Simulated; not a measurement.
# Bands by layer and vacuum level of the (100) face of fcc Pd (6-atom slab), part 3 of 3

Aim: the bands that angle-resolved photoemission would see on the (100) face of fcc Pd (6-atom slab), and the vacuum level. Spin–orbit coupling is left out of the bands unless a step names it.

What experiments report for this system:
- Relaxation, change of first interlayer spacing d12 relative to bulk spacing, clean surface: 0.2 % (LEED I/V analysis; single crystal, flashed to 950 K and rapidly cooled in UHV; 150 K; Rapidly cleaned surface; best-fit LEED value described as negligible, no error bar given; measurement temperature not stated in this passage). “Effect of hydrogen on the atomic structure of Pd(001)”, 2004, arxiv:cond-mat/0411685.
- Core-level shift, Pd 3d5/2 surface component relative to bulk, towards lower binding energy: -0.4 eV (synchrotron XPS, photon energy 500 eV; clean sputtered and annealed Pd(100); from a two-component fit of overlapping peaks; overall resolution about 0.2 eV). “The pseudomorphic to bulk fcc phase transition of thin Ni films on Pd(100)”, 2004, arxiv:cond-mat/0401221.

DFT, PBEsol, plane-wave PAW, scalar-relativistic; PAW set soft_1.

So far, work function, upper face (eV): step 2 (relaxation) 5.22; step 3 (bands by layer) 5.23.

### Step 4. Z+1 stand-in on atom 1

System of this step: AgPd23. The cell holds 24 atoms: 1 Ag and 23 Pd. Cell: a = 5.506 Å, b = 7.786 Å, c = 22.733 Å, α = 90.0°, β = 90.0°, γ = 135.0°. It derives from Pd. Regions: L1, 4 atoms (1 Ag and 3 Pd); L2, 4 atoms (4 Pd); L3, 4 atoms (4 Pd); mid, 4 atoms (4 Pd); rest, 8 atoms (8 Pd). Vacuum lies along c.

An atom with a screened core hole acts much like the next element, so total energies with that element on different sites give core-level shifts. The cell is repeated 2×2×1 to part the stand-in from its images.

input.yaml

```yaml
crystal:
  lattice:
    - [5.5055333984, 0.0, 0.0]
    - [-5.5055333984, 5.5055333984, 0.0]
    - [0.0, 0.0, 22.7325]
  atoms:
    - { symbol: Ag, position: [0.5, 0.5, 0.7103971339] }
    - { symbol: Pd, position: [0.5, 1.0, 0.7103971339] }
    - { symbol: Pd, position: [1.0, 0.5, 0.7103971339] }
    - { symbol: Pd, position: [1.0, 1.0, 0.7103971339] }
    - { symbol: Pd, position: [0.5, 0.25, 0.6270797502] }
    - { symbol: Pd, position: [0.5, 0.75, 0.6270797502] }
    - { symbol: Pd, position: [1.0, 0.25, 0.6270797502] }
    - { symbol: Pd, position: [1.0, 0.75, 0.6270797502] }
    - { symbol: Pd, position: [0.5, 0.5, 0.542813153] }
    - { symbol: Pd, position: [0.5, 1.0, 0.542813153] }
    - { symbol: Pd, position: [1.0, 0.5, 0.542813153] }
    - { symbol: Pd, position: [1.0, 1.0, 0.542813153] }
    - { symbol: Pd, position: [0.5, 0.25, 0.457186847] }
    - { symbol: Pd, position: [0.5, 0.75, 0.457186847] }
    - { symbol: Pd, position: [1.0, 0.25, 0.457186847] }
    - { symbol: Pd, position: [1.0, 0.75, 0.457186847] }
    - { symbol: Pd, position: [0.5, 0.5, 0.3729202498] }
    - { symbol: Pd, position: [0.5, 1.0, 0.3729202498] }
    - { symbol: Pd, position: [1.0, 0.5, 0.3729202498] }
    - { symbol: Pd, position: [1.0, 1.0, 0.3729202498] }
    - { symbol: Pd, position: [0.5, 0.25, 0.2896028661] }
    - { symbol: Pd, position: [0.5, 0.75, 0.2896028661] }
    - { symbol: Pd, position: [1.0, 0.25, 0.2896028661] }
    - { symbol: Pd, position: [1.0, 0.75, 0.2896028661] }
kpoints:
  mp_grid: { grid: [10, 10, 1] }
scf:
  occupations: { method: fermi_dirac, width: 0.05 }
  n_extra_bands: 10
hamiltonian:
  xc: pbesol
  pseudopotentials: { kind: paw, paw: { folder: soft_1 }, xc_functional: pbe }
output:
  forces: true
  write_potential: true
  volumetric_format: []
efield:
  axis: 3
  dipole_correction: true
```

Command:

```bash
$ dft run input.yaml --threads 8 --pin off --max-ram 22528MiB --backend cpu --events-out ev --progress --plain --runs-dir out
```

Numbers of over 12 decimals in the logs are rounded to 6 here.

What it wrote:

```text
[...]
Crystal: 24 atoms, lattice volume = 689.042 Å³
Basis set: ecut = 420 eV, 13375 PW (Γ), exchange–correlation on 80×108×320 points (8 copies of the dense FFT grid, shifted against one another)
Bands: 227, of which v1, the nominal top of the filled ones, is band 217 counted from 1 (216 counted from 0)
Symmetry: 8 space group operations
[...]
k-points: 21 of 100
[...]
SCF iter   1: F=—  HF=-166397.294067 eV  |F-HF|=—  |Δ(HF+E_count)|=         —  Δρ=1.26e-1  dr2=1.75e2  ethr=3.10e-3  p=0.000 e·Å  D=4.50e-7 V/Å  ΔV_dip=-0.00 eV  dr2_dipole=7.07e0  V_vac-E_F(+/−)=2.60/2.60 eV  ⟨swp⟩=5.6  Hψ=16979  notcnv=0
efield: sawtooth ramp at fractional position 0.9500 (placed from the atoms, in the widest stretch of the axis that holds none; the zero of the levels goes with the place), width 0.1000; the density the first Hamiltonian is built on has a dipole p = 0.000 e·Å; the dipole correction subtracts the counter field D = 4.50e-7 V/Å, which shifts the + side's vacuum level by -0.00 eV against the − side's; the planar-averaged density in the ramp window peaks in size at 1.7e-5 e/Å³
[...]
SCF iter   2: F=—  HF=-166415.450686 eV  |F-HF|=—  |Δ(HF+E_count)|=    1.82e1  Δρ=1.62e-1  dr2=1.64e2  ethr=3.10e-3  p=0.004 e·Å  D=1.03e-3 V/Å  ΔV_dip=-0.02 eV  dr2_dipole=2.33e-1  V_vac-E_F(+/−)=4.78/4.80 eV  ⟨swp⟩=4.0  Hψ=13650  notcnv=0
[...]
SCF iter  15: F=-166369.632565 eV  HF=-166369.632565 eV  |F-HF|=9.04e-8  |Δ(HF+E_count)|=   2.04e-8  Δρ=2.52e-6  dr2=9.59e-8  ethr=2.31e-11  p=0.020 e·Å  D=5.30e-3 V/Å  ΔV_dip=-0.12 eV  dr2_dipole=6.67e-9  V_vac-E_F(+/−)=5.10/5.22 eV  ⟨swp⟩=9.1  Hψ=37292  notcnv=0
WARN: efield: at this solve's end the planar-averaged density reaches 1.15e-5 e/Å³ inside the ramp window [0.9060, 0.0940] (bound 1e-5 e/Å³); the window's nearer edge stands 4.45 Å from this solve's nearest atom along the axis. Its work functions, free energy, forces, stress, dipole, levels and responses can be off, and this figure does not tell by how much. A short vacuum, a low `basis.ecutwfc` or `basis.ecutrho_ratio` and negative occupations (`scf.occupations.method`) can put density there. See the manual's quickstart, § The vacuum guard
SCF 1 converged in 15 iterations: F = -166369.632565 eV  dr2 = 9.59e-8
[...]
SCF converged after 15 iterations
Free energy (F): -166369.632565 eV
[...]
Internal energy: -166369.198988 eV  (E = F + TS)
E sigma→0 (E₀):  -166369.415776 eV
Entropy (-TS):   -0.433577 eV (-18.066 meV/atom)
Fermi energy:    7.515891 eV
Dipole field:    D = 0.005242 V/Å  (p = 0.019961 e·Å, saw-weighted, corrected)
Work function:   Φ+ = 5.1037 eV   Φ− = 5.2229 eV
Levels:          The Fermi level and band energies are counted from a zero that moves with the ramp; work functions are not
Vacuum region:   at the solve's end the planar-averaged density reaches 1.15e-5 e/Å³ inside the ramp window [0.9060, 0.0940] (bound 1e-5 e/Å³)
[...]
--- Forces (eV/Å), atoms counted from 1 ---
  atom   1  Ag    -0.00000000     0.00000000     0.76295408
  atom   2  Pd     0.00000000    -0.00000000     0.00364679
  atom   3  Pd     0.00000000     0.00000000    -0.00353585
  atom   4  Pd    -0.00000000     0.00000000    -0.00353585
  atom   5  Pd     0.09438540    -0.09438540    -0.16318173
  atom   6  Pd    -0.09438540     0.09438540    -0.16318173
  atom   7  Pd    -0.09438540    -0.09438540    -0.16318173
  atom   8  Pd     0.09438540     0.09438540    -0.16318173
  atom   9  Pd    -0.00000000     0.00000000    -0.09653182
  atom  10  Pd     0.00000000    -0.00000000    -0.29473300
  atom  11  Pd    -0.00000000     0.00000000    -0.15399418
  atom  12  Pd     0.00000000     0.00000000    -0.15399418
  atom  13  Pd    -0.00904546     0.00904546     0.13882443
  atom  14  Pd     0.00904546    -0.00904546     0.13882443
  atom  15  Pd     0.00904546     0.00904546     0.13882443
  atom  16  Pd    -0.00904546    -0.00904546     0.13882443
  atom  17  Pd     0.00000000     0.00000000     0.01089153
  atom  18  Pd    -0.00000000     0.00000000    -0.01384113
  atom  19  Pd    -0.00000000     0.00000000     0.01132275
  atom  20  Pd     0.00000000     0.00000000     0.01132275
  atom  21  Pd    -0.00167983     0.00167983     0.00436811
  atom  22  Pd     0.00167983    -0.00167983     0.00436811
  atom  23  Pd     0.00167983     0.00167983     0.00436811
  atom  24  Pd    -0.00167983    -0.00167983     0.00436811
  max |Σ_I F_I| component: 1.51e-5 eV/Å
--- Band table (eV; the first three rows and the last of 21) ---
  k-point 0: bands = [... 213 lower, 7.7032, 7.7227, 7.7441, 7.7720, 7.7786, 7.7882, 7.8115, 8.1229, ... 6 higher]
  k-point 1: bands = [... 213 lower, 7.6682, 7.6908, 7.7107, 7.7247, 7.7290, 7.7432, 7.9679, 8.0390, ... 6 higher]
  k-point 2: bands = [... 213 lower, 7.5132, 7.5263, 7.5452, 7.5990, 7.6117, 7.6513, 7.7095, 7.7932, ... 6 higher]
  k-point 20: bands = [... 213 lower, 7.1530, 7.2374, 7.2604, 7.5268, 7.5325, 7.6031, 7.6031, 7.6540, ... 6 higher]
```

Elapsed: 92 s, on 8 threads of Arm Neoverse V2, shared host; peak memory 7 GiB.

Numbers from this step:

| Quantity | Value |
| --- | --- |
| free energy | -166369.6326 eV |
| energy at zero smearing | -166369.4158 eV |
| smearing term TS | 0.4336 eV |
| Fermi energy | 7.516 eV |
| symmetry operations | 8 |

### Step 5. Z+1 stand-in on atom 5

System of this step: AgPd23. The cell holds 24 atoms: 23 Pd and 1 Ag. Its edges and angles: a = 5.506 Å, b = 7.786 Å, c = 22.733 Å, α = 90.0°, β = 90.0°, γ = 135.0°. It derives from Pd. Regions: L1, 4 atoms (4 Pd); L2, 4 atoms (1 Ag and 3 Pd); L3, 4 atoms (4 Pd); mid, 4 atoms (4 Pd); rest, 8 atoms (8 Pd). Vacuum lies along c.

The same swap on atom 5.

input.yaml: that of step 4 with these lines changed.

```diff
@@ -6,3 +6,3 @@
   atoms:
-    - { symbol: Ag, position: [0.5, 0.5, 0.7103971339] }
+    - { symbol: Pd, position: [0.5, 0.5, 0.7103971339] }
     - { symbol: Pd, position: [0.5, 1.0, 0.7103971339] }
@@ -10,3 +10,3 @@
     - { symbol: Pd, position: [1.0, 1.0, 0.7103971339] }
-    - { symbol: Pd, position: [0.5, 0.25, 0.6270797502] }
+    - { symbol: Ag, position: [0.5, 0.25, 0.6270797502] }
     - { symbol: Pd, position: [0.5, 0.75, 0.6270797502] }
```

What it wrote:

```text
[...]
Crystal: 24 atoms, lattice volume = 689.042 Å³
Basis set: ecut = 420 eV, 13375 PW (Γ), exchange–correlation on 80×108×320 points (8 copies of the dense FFT grid, shifted against one another)
Bands: 227, of which v1, the nominal top of the filled ones, is band 217 counted from 1 (216 counted from 0)
Symmetry: 8 space group operations
[...]
k-point 0: bands = [... 213 lower, 7.6603, 7.6603, 7.7043, 7.7455, 7.7474, 7.7626, 8.0817, 8.1376, ... 6 higher]
  k-point 1: bands = [... 213 lower, 7.4830, 7.6575, 7.6730, 7.6738, 7.6984, 7.9488, 7.9974, 8.0491, ... 6 higher]
  k-point 2: bands = [... 213 lower, 7.4939, 7.4942, 7.5012, 7.5263, 7.5771, 7.6721, 7.7306, 7.8169, ... 6 higher]
  k-point 20: bands = [... 213 lower, 7.0378, 7.2141, 7.2188, 7.4962, 7.5240, 7.5240, 7.5574, 7.6119, ... 6 higher]
[key lines of the parts left out:]
SCF converged after 15 iterations
Free energy (F): -166369.338687 eV
Fermi energy:    7.480129 eV
Dipole field:    D = -0.000018 V/Å  (p = -0.000068 e·Å, saw-weighted, corrected)
Work function:   Φ+ = 5.2262 eV   Φ− = 5.2257 eV
```

Run time: 89 s. Hardware: 8 threads; peak memory 7 GiB; 12 min of CPU time.

This step gave:

| Item | Value |
| --- | --- |
| free energy | -166369.3387 eV |
| energy at zero smearing | -166369.1310 eV |
| smearing term TS | 0.4154 eV |
| Fermi energy | 7.480 eV |

### Step 6. Z+1 stand-in on atom 9

System of this step: AgPd23. The cell holds 24 atoms: 23 Pd and 1 Ag. Its edges and angles: a = 5.506 Å, b = 7.786 Å, c = 22.733 Å, α = 90.0°, β = 90.0°, γ = 135.0°. It derives from Pd. Regions: L1, 4 atoms (4 Pd); L2, 4 atoms (4 Pd); L3, 4 atoms (1 Ag and 3 Pd); mid, 4 atoms (4 Pd); rest, 8 atoms (8 Pd). Vacuum lies along c.

The same swap on atom 9.

input.yaml: that of step 5 with these lines changed.

```diff
@@ -10,3 +10,3 @@
     - { symbol: Pd, position: [1.0, 1.0, 0.7103971339] }
-    - { symbol: Ag, position: [0.5, 0.25, 0.6270797502] }
+    - { symbol: Pd, position: [0.5, 0.25, 0.6270797502] }
     - { symbol: Pd, position: [0.5, 0.75, 0.6270797502] }
@@ -14,3 +14,3 @@
     - { symbol: Pd, position: [1.0, 0.75, 0.6270797502] }
-    - { symbol: Pd, position: [0.5, 0.5, 0.542813153] }
+    - { symbol: Ag, position: [0.5, 0.5, 0.542813153] }
     - { symbol: Pd, position: [0.5, 1.0, 0.542813153] }
```

What it wrote:

```text
[...]
Crystal: 24 atoms, lattice volume = 689.042 Å³
Basis set: ecut = 420 eV, 13375 PW (Γ), exchange–correlation on 80×108×320 points (8 copies of the dense FFT grid, shifted against one another)
Bands: 227, of which v1, the nominal top of the filled ones, is band 217 counted from 1 (216 counted from 0)
Symmetry: 8 space group operations
[...]
k-point 0: bands = [... 213 lower, 7.6551, 7.6551, 7.7035, 7.7510, 7.7574, 7.7715, 8.0838, 8.1018, ... 6 higher]
  k-point 1: bands = [... 213 lower, 7.4748, 7.6595, 7.6724, 7.6772, 7.7088, 7.9364, 7.9996, 8.0156, ... 6 higher]
  k-point 2: bands = [... 213 lower, 7.4831, 7.4919, 7.5104, 7.5220, 7.5697, 7.6715, 7.7678, 7.8236, ... 6 higher]
  k-point 20: bands = [... 213 lower, 7.2024, 7.2024, 7.2151, 7.4350, 7.4350, 7.5853, 7.5873, 7.6179, ... 6 higher]
[key lines of the parts left out:]
SCF converged after 15 iterations
Free energy (F): -166369.319615 eV
Fermi energy:    7.479101 eV
Dipole field:    D = -0.000559 V/Å  (p = -0.002129 e·Å, saw-weighted, corrected)
Work function:   Φ+ = 5.2363 eV   Φ− = 5.2236 eV
```

Wall time 92 s (8 threads); peak memory 7 GiB; 12 min of CPU time.

This step gave:

- free energy: -166369.3196 eV
- energy at zero smearing: -166369.1094 eV
- smearing term TS: 0.4204 eV
- Fermi energy: 7.479 eV

### Step 7. Z+1 stand-in on atom 13

System of this step: AgPd23. The cell holds 24 atoms: 23 Pd and 1 Ag. Cell: a = 5.506 Å, b = 7.786 Å, c = 22.733 Å, α = 90.0°, β = 90.0°, γ = 135.0°. It derives from Pd. Regions: L1, 4 atoms (4 Pd); L2, 4 atoms (4 Pd); L3, 4 atoms (4 Pd); mid, 4 atoms (1 Ag and 3 Pd); rest, 8 atoms (8 Pd). Vacuum lies along c.

The same swap on atom 13.

input.yaml: that of step 6 with these lines changed.

```diff
@@ -14,3 +14,3 @@
     - { symbol: Pd, position: [1.0, 0.75, 0.6270797502] }
-    - { symbol: Ag, position: [0.5, 0.5, 0.542813153] }
+    - { symbol: Pd, position: [0.5, 0.5, 0.542813153] }
     - { symbol: Pd, position: [0.5, 1.0, 0.542813153] }
@@ -18,3 +18,3 @@
     - { symbol: Pd, position: [1.0, 1.0, 0.542813153] }
-    - { symbol: Pd, position: [0.5, 0.25, 0.457186847] }
+    - { symbol: Ag, position: [0.5, 0.25, 0.457186847] }
     - { symbol: Pd, position: [0.5, 0.75, 0.457186847] }
```

What it wrote:

```text
[...]
Crystal: 24 atoms, lattice volume = 689.042 Å³
Basis set: ecut = 420 eV, 13375 PW (Γ), exchange–correlation on 80×108×320 points (8 copies of the dense FFT grid, shifted against one another)
Bands: 227, of which v1, the nominal top of the filled ones, is band 217 counted from 1 (216 counted from 0)
Symmetry: 8 space group operations
[...]
k-point 0: bands = [... 213 lower, 7.6550, 7.6550, 7.7035, 7.7510, 7.7574, 7.7715, 8.0837, 8.1018, ... 6 higher]
  k-point 1: bands = [... 213 lower, 7.4748, 7.6595, 7.6724, 7.6772, 7.7088, 7.9363, 7.9996, 8.0156, ... 6 higher]
  k-point 2: bands = [... 213 lower, 7.4831, 7.4919, 7.5104, 7.5220, 7.5697, 7.6715, 7.7678, 7.8236, ... 6 higher]
  k-point 20: bands = [... 213 lower, 7.2024, 7.2024, 7.2151, 7.4350, 7.4350, 7.5853, 7.5873, 7.6179, ... 6 higher]
[key lines of the parts left out:]
SCF converged after 15 iterations
Free energy (F): -166369.319615 eV
Fermi energy:    7.479095 eV
Dipole field:    D = 0.000566 V/Å  (p = 0.002155 e·Å, saw-weighted, corrected)
Work function:   Φ+ = 5.2235 eV   Φ− = 5.2364 eV
```

Elapsed: 91 s, on 8 threads; peak memory 7 GiB; 12 min of CPU time.

### Step 8. Shifts from the Z+1 runs

An atom with a screened core hole acts like the next element, so the difference of two such total energies is the shift between the two sites; positive is more bound. Shifts count from the last listed atom of each element.

```tsv
atom	region	replaced by	shell meant	free energy (eV)	shift (eV)
Pd1	layer 1	Ag	3d	-166369.633	-0.31
Pd5	layer 2	Ag	3d	-166369.339	-0.02
Pd9	layer 3	Ag	3d	-166369.320	-0.00
Pd13	middle	Ag	3d	-166369.320	+0.00
```

The stand-in's nearest image is 5.5 Å away. The method gives no absolute levels and the same shift for every shell of an atom. Sites with equal energies can be equivalent by symmetry.

### Step 9. What came out

```json
{"work function": "5.23 eV", "states held at the top": "-0.06 eV at Γ (48 % on each face); 0.26 eV at (½,0) (49 % on each face); 0.61 eV at (½,0) (50 % on each face)", "Pd 4d centre of the filled part above −10 eV, from the plotted curve, layer 1": "-2.08 eV", "Pd 4d centre of the filled part above −10 eV, from the plotted curve, layer 3": "-2.68 eV", "Pd 4d centre of the filled part above −10 eV, from the plotted curve, middle": "-2.68 eV", "Pd core shifts among the listed atoms, from the last listed one": "-0.31 to +0.00 eV"}
```

What this shows: The Fermi level of the (100) face of fcc Pd (6-atom slab) lies 5.23 eV below the vacuum. 3 levels of weight over 0.3 between −3.0 and 2.4 eV at the labelled points keep to the outer layers (over 36 % in the top region, under 6 % in the middle), as surface states do (in so thin a slab a quantum-well level with a node in the middle can look the same); of these the nearest to the zero is at -0.06 eV (Γ). Core shifts by the Z+1 route: Pd -0.31 to +0.00 eV. Among the sites run, the most bound Pd 3d level is that of Pd13 (middle), tied with Pd9, bonded to 12 Pd; the least bound, 0.31 eV shallower, that of Pd1 (layer 1), bonded to 8 Pd. No difference from the measured values is worked out, since they weren't matched one to one with these outputs. Small or evenly spaced maxima in the DOS and spectra can be ripples of the k-mesh or the slab's few quantum-well levels. Spin–orbit coupling is left out, which matters for the heavy atoms here. The slab's own atoms span 9.6 Å, so bulk bands appear as a few quantum-well levels, and states of the two faces can mix. The program warns of density or levels in the vacuum in some of these runs, so vacuum levels and energy differences can be a little off.

[Logs are printed without paths, hosts, clocks, repeated set-up lines and the standing remarks that a program may print on its own settings, such as how far it seeks lower states.]

[Hosts, paths, dates, database ids (printed as entryN), source tags and the programs' standing remarks are cut or masked in the printed files.]

[Maps of the electrostatic potential energy from the program leave out the sawtooth potential of an applied field or a dipole correction, so their vacuum need not be flat; work functions include it.]
